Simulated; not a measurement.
# CeSb: what the settings do to the optical spectrum

How far do the settings move the optical read-outs of CeSb? The cell comes from an older database entry, whose edges can differ from later determinations, mostly by under a per cent.

Calculated with an electronic-structure code; DFT, PBE, plane-wave PAW, default files, scalar-relativistic, independent-particle optical response without local fields.

The database entry behind the starting cell differs from later determinations by our own check (about 0.3 % short), so it need not match the best structure at ambient conditions.

In doubt: a part-filled 4f shell, where there is one, can sit in one of many states, so energies may not be the lowest and differences between runs may mislead.

**1. Set-up**

The structure is cubic, space group Fm-3m (No. 225). Conventional cell: a = 6.399 Å, b = 6.399 Å, c = 6.399 Å, α = 90.00°, β = 90.00°, γ = 90.00°. Nearest to Ce lie 6 Sb at 3.20 Å. Sb has 6 Ce at 3.20 Å nearest. Farther neighbours are not listed.

Coordinates:

```cif
data_structure
_symmetry_space_group_name_H-M 'P 1'
_symmetry_Int_Tables_number 1
_cell_length_a 4.5248
_cell_length_b 4.5248
_cell_length_c 4.5248
_cell_angle_alpha 60.000
_cell_angle_beta 60.000
_cell_angle_gamma 60.000
_cell_volume 65.51
loop_
_atom_site_label
_atom_site_type_symbol
_atom_site_fract_x
_atom_site_fract_y
_atom_site_fract_z
_atom_site_occupancy
Ce1 Ce 0.00000 0.00000 0.00000 1
Sb2 Sb 0.50000 0.50000 0.50000 1
```

**2. Spectrum**

With the density converged, the vertical transitions are summed over the zone.

input.yaml reads:

```yaml
crystal:
  lattice:
    - [0.0, 3.1995, 3.1995]
    - [3.1995, 0.0, 3.1995]
    - [3.1995, 3.1995, 0.0]
  atoms:
    - { symbol: Ce, position: [0.0, 0.0, 0.0], spin: 1.0 }
    - { symbol: Sb, position: [0.5, 0.5, 0.5] }
magnetization:
  spin_polarized: true
kpoints:
  mp_grid: { grid: [8, 8, 8] }
scf:
  occupations: { method: fermi_dirac, width: 0.1 }
hamiltonian:
  xc: pbe
  pseudopotentials: { kind: paw }
output:
  optics:
    e_range: [0, 30]
    de: 0.05
    sigma: 0.2
    drude_damping: 0.1
    nscf_kmesh: { grid: [11, 11, 11] }
    bands: auto
```

On the command line:

```
> dft run input.yaml --threads 2 --pin off --max-ram 5120MiB --backend cpu --events-out ev --progress --plain --runs-dir out
```

Numbers of over 12 decimals in the logs are rounded to 6 here.

The program printed:

```text
[...]
Crystal: 2 atoms, lattice volume = 65.505 Å³
Basis set: ecut = 420 eV, 1243 PW (Γ)
Bands: 24, of which v1, the nominal top of the filled ones, is band 14 counted from 1 (13 counted from 0)
[...]
Space group: Fm-3m (ITA 225), of the structure as read, at distance tolerance 4.0e-5 Å
[...]
k-points: 29 of 512
[...]
SCF 1 converged in 20 iterations: F = -13062.304186 eV  dr2 = 7.44e-13
[...]
SCF converged after 20 iterations
Magnetization: 0.8404 μB (13.9202 up, 13.0798 down)
[...]
Free energy (F): -13062.304186 eV
[...]
Fermi energy:    10.657139 eV
[...]
(head of the table of spectra)
# intraband_term = drude
# n_periodic_directions = 3
# eps1_interband_at_0(xx yy zz xy xz yz) = 47.849628 47.849628 47.849628 0.000000 0.000000 -0.000000
# eps1_interband_at_0_completed(xx yy zz) = 47.868213 47.868213 47.868213
# k_sum = mesh_cells
# eps2_relative_error = 0.0090
# drude_weight_relative_error = 0.0122
# eps1_interband_at_0_relative_error = 0.0159
# f_sum_interband_n_eff(xx yy zz) = 25.281534 25.281534 25.281534
# f_sum_interband_n_eff_momentum_only(xx yy zz) = 22.493300 22.493300 22.493300
# fermi_ev = 10.657274
# fermi_mp_grid = 11 11 11
# fermi_mp_shift = 0 0 0
# occupation_method = fermi_dirac
# smearing_width_ev = 1e-1
# drude_damping_ev = 1e-1
# drude_plasma_energy_squared_ev2(xx yy zz xy xz yz) = 3.295397 3.295397 3.295397 -0.000000 -0.000000 -0.000000
# drude_plasma_energy_ev(xx yy zz) = 1.815323 1.815323 1.815323
# f_sum_intraband_n_eff(xx yy zz) = 0.156556 0.156556 0.156556
# f_sum_n_eff(xx yy zz) = 25.438090 25.438090 25.438090 of n_electrons = 27.000000
```

Elapsed: 3.5 min, on 2 threads of Arm Neoverse N1, shared host; peak memory 1.5 GiB; 4.2 min of CPU time.

Read-outs, printed or worked out from the files:

| Item | Value |
| --- | --- |
| magnetization | 0.8404 μB |
| absolute magnetization | 0.9137 μB |
| site moments | 0.8088, -0.03347 μB |
| main peak of the optical conductivity above 1 eV, first axis | 21.10 eV |
| centre of weight of the strongest loss peak in the window | 23.46 eV |
| Drude plasma energy, first axis | 1.815 eV |
| bands summed | 71 |
| spectra valid up to | 35.92 eV |
| program's estimate of the k-sum error in Im epsilon | 0.9 % |
| electrons in the f-sum | 25.44 |

The Im ε, any direction has structure finer than the step of the table below, so its rows give means over 1 eV, whole bins alone (the curve runs from 0.3 to 30 eV). Peaks (eV: height): 1.4: 20.3, 21.1: 2.80.

Table of Im ε, any direction by photon energy; means over each step:

photon energy (eV), Im ε, any direction and a bar:
```
        1       14.5 ############################
        2       15.3 ##############################
        3       10.0 ###################
        4       10.2 ####################
        5       10.3 ####################
        6        6.2 ############
        7        4.4 ########
        8        1.6 ###
        9        1.0 ##
       10        1.6 ###
       11        1.4 ###
       12        0.9 #
       13        0.6 #
       14        0.3 
       15        0.2 
       16        0.1 
       17        0.2 
       18        0.7 #
       19        0.9 #
       20        1.8 ###
       21        2.5 #####
       22        1.0 ##
       23        0.5 #
       24        0.3 
       25        0.3 
       26        0.4 #
       27        0.3 
       28        0.2 
       29        0.2
```

**3. Settings drawn wide**

A setting or two is moved away from the usual value to see whether the spectrum cares.

input.yaml: that of step 2 with these lines changed.

```diff
@@ -14,2 +14,3 @@
   occupations: { method: fermi_dirac, width: 0.1 }
+  initial_density: { chi_scale: 0.0 }
 hamiltonian:
@@ -25 +26,3 @@
     bands: auto
+basis:
+  ecutrho_ratio: 8
```

The program printed:

```text
[...]
Crystal: 2 atoms, lattice volume = 65.505 Å³
Basis set: ecut = 420 eV, 1243 PW (Γ)
Bands: 24, of which v1, the nominal top of the filled ones, is band 14 counted from 1 (13 counted from 0)
[...]
k-points: 29 of 512
[...]
SCF 1 converged in 20 iterations: F = -13062.304184 eV  dr2 = 1.51e-14
[...]
SCF converged after 20 iterations
Magnetization: 0.8404 μB (13.9202 up, 13.0798 down)
[...]
Free energy (F): -13062.304184 eV
[...]
Fermi energy:    10.657137 eV
[...]
(head of the table of spectra)
# intraband_term = drude
# n_periodic_directions = 3
[...]
# eps1_interband_at_0_completed(xx yy zz) = 47.868221 47.868221 47.868221
# k_sum = mesh_cells
# eps2_relative_error = 0.0090
# drude_weight_relative_error = 0.0122
# eps1_interband_at_0_relative_error = 0.0159
# f_sum_interband_n_eff(xx yy zz) = 25.281532 25.281532 25.281532
# f_sum_interband_n_eff_momentum_only(xx yy zz) = 22.493300 22.493300 22.493300
# fermi_ev = 10.657272
# fermi_mp_grid = 11 11 11
# fermi_mp_shift = 0 0 0
# occupation_method = fermi_dirac
# smearing_width_ev = 1e-1
# drude_damping_ev = 1e-1
[...]
# drude_plasma_energy_ev(xx yy zz) = 1.815323 1.815323 1.815323
# f_sum_intraband_n_eff(xx yy zz) = 0.156556 0.156556 0.156556
# f_sum_n_eff(xx yy zz) = 25.438088 25.438088 25.438088 of n_electrons = 27.000000
```

Elapsed: 3.5 min, on 2 threads; peak memory 1.5 GiB.

The Im ε has structure finer than the step of the table below, so its rows give means over 1 eV, whole bins alone (the curve runs from 0.3 to 30 eV). Peaks (eV: height): base run 1.4: 20.3, 21.1: 2.80; settings drawn wide 1.4: 20.3, 21.1: 2.80.

The runs together. Table of Im ε by photon energy; means over each step:

| photon energy (eV) | base run | settings drawn wide |
| --- | --- | --- |
| 1 | 14.5 | 14.5 |
| 2 | 15.3 | 15.3 |
| 3 | 10.0 | 10.0 |
| 4 | 10.2 | 10.2 |
| 5 | 10.3 | 10.3 |
| 6 | 6.20 | 6.20 |
| 7 | 4.41 | 4.41 |
| 8 | 1.57 | 1.57 |
| 9 | 0.999 | 0.999 |
| 10 | 1.61 | 1.61 |
| 11 | 1.44 | 1.44 |
| 12 | 0.865 | 0.865 |
| 13 | 0.555 | 0.555 |
| 14 | 0.295 | 0.295 |
| 15 | 0.199 | 0.199 |
| 16 | 0.149 | 0.149 |
| 17 | 0.191 | 0.191 |
| 18 | 0.715 | 0.715 |
| 19 | 0.864 | 0.864 |
| 20 | 1.81 | 1.81 |
| 21 | 2.55 | 2.55 |
| 22 | 1.04 | 1.04 |
| 23 | 0.460 | 0.460 |
| 24 | 0.319 | 0.319 |
| 25 | 0.307 | 0.307 |
| 26 | 0.430 | 0.430 |
| 27 | 0.276 | 0.276 |
| 28 | 0.171 | 0.171 |
| 29 | 0.186 | 0.186 |

The conductivity's main peak above 1 eV stays at 21.1 eV, the Drude plasma energy along the first axis stays at 1.82 eV and the centre of weight of the strongest loss peak stays at 23.5 eV, at about the same cost.

**4. Settings drawn wide**

A run with unusual but legal settings.

input.yaml: that of step 3 with these lines changed.

```diff
@@ -13,4 +13,4 @@
 scf:
-  occupations: { method: fermi_dirac, width: 0.1 }
-  initial_density: { chi_scale: 0.0 }
+  occupations: { method: tetrahedron }
+  mixing: { preconditioner: local_kerker }
 hamiltonian:
@@ -26,3 +26 @@
     bands: auto
-basis:
-  ecutrho_ratio: 8
```

The program printed:

```text
[...]
Crystal: 2 atoms, lattice volume = 65.505 Å³
Basis set: ecut = 420 eV, 1243 PW (Γ)
Bands: 18, of which v1, the nominal top of the filled ones, is band 14 counted from 1 (13 counted from 0)
[...]
k-points: 29 of 512
[...]
SCF converged after 16 iterations
Magnetization: 0.9131 μB (13.9565 up, 13.0435 down)
[...]
Free energy (F): -13062.206576 eV
[...]
Fermi energy:    10.693756 eV
[...]
Bands: 24, of which v1, the nominal top of the filled ones, is band 14 counted from 1 (13 counted from 0)
[...]
SCF 2 converged in 7 iterations: F = -13062.206576 eV  dr2 = 2.78e-12
[...]
SCF converged after 23 iterations (16 of them on 18 bands)
Magnetization: 0.9131 μB (13.9565 up, 13.0435 down)
[...]
Free energy (F): -13062.206576 eV
[...]
Fermi energy:    10.693802 eV
[...]
(head of the table of spectra)
# intraband_term = absent (no smearing gave the fillings)
# f_sum_interband_n_eff(xx yy zz) = 24.219810 24.219810 24.219810
# f_sum_interband_n_eff_momentum_only(xx yy zz) = 22.465772 22.465772 22.465772
# n_electrons = 27.000000
# n_bands = 65
# n_bands_set_by = photon_energy
# valid_up_to_ev = 33.125947
# evaluated_top_ev = 73.500000
# all_electron_strengths = true
# band_completion = not_completed (unsmeared_fillings)
```

Wall time 43 s (2 threads); peak memory 0.47 GiB.

Read-outs, printed or worked out from the files:

- magnetization: 0.9131 μB
- absolute magnetization: 0.9743 μB
- site moments: 0.8598, -0.02791 μB

**5. Outcome**

```yaml
main_peak_of_the_optical_conductivity_above_1_ev_first_axis: 21.1 eV
drude_plasma_energy_first_axis: 1.82 eV
centre_of_weight_of_the_strongest_loss_peak_in_the_window_first_axis: 23.5 eV
```

In words: The Drude plasma energy along the first axis changes by under 1 % in “settings drawn wide”. Along x the bare Drude plasma energy is 1.8 eV; Re ε first rises through zero at 0.39 eV, far lower, because interband transitions screen the carriers. Im ε is 21 there, so the loss peak at that energy is weak. In the base run ε includes the program's bounded estimate of what the bands above those summed add. The carriers' damping of 0.1 eV is typed, not computed; at 0.8 eV the carriers give 6 % of Im ε along the first axis; the rest comes from the sum over bands, which at low energy also holds close bands and the noise of the mesh. Open f shells are treated without a Hubbard term, which puts f bands too near the Fermi level. Spin-orbit coupling is left out although heavy atoms are present. The magnetic state comes from one start and need not be the lowest. The Fermi-Dirac width of 0.1 eV acts as an electron temperature of 1200 K in the carriers' term.

[Logs are printed without paths, hosts, clocks, repeated set-up lines and the standing remarks that a program may print on its own settings, such as how far it seeks lower states.]

[Hosts, paths, dates, database ids (printed as entryN), source tags and the programs' standing remarks are cut or masked in the printed files.]
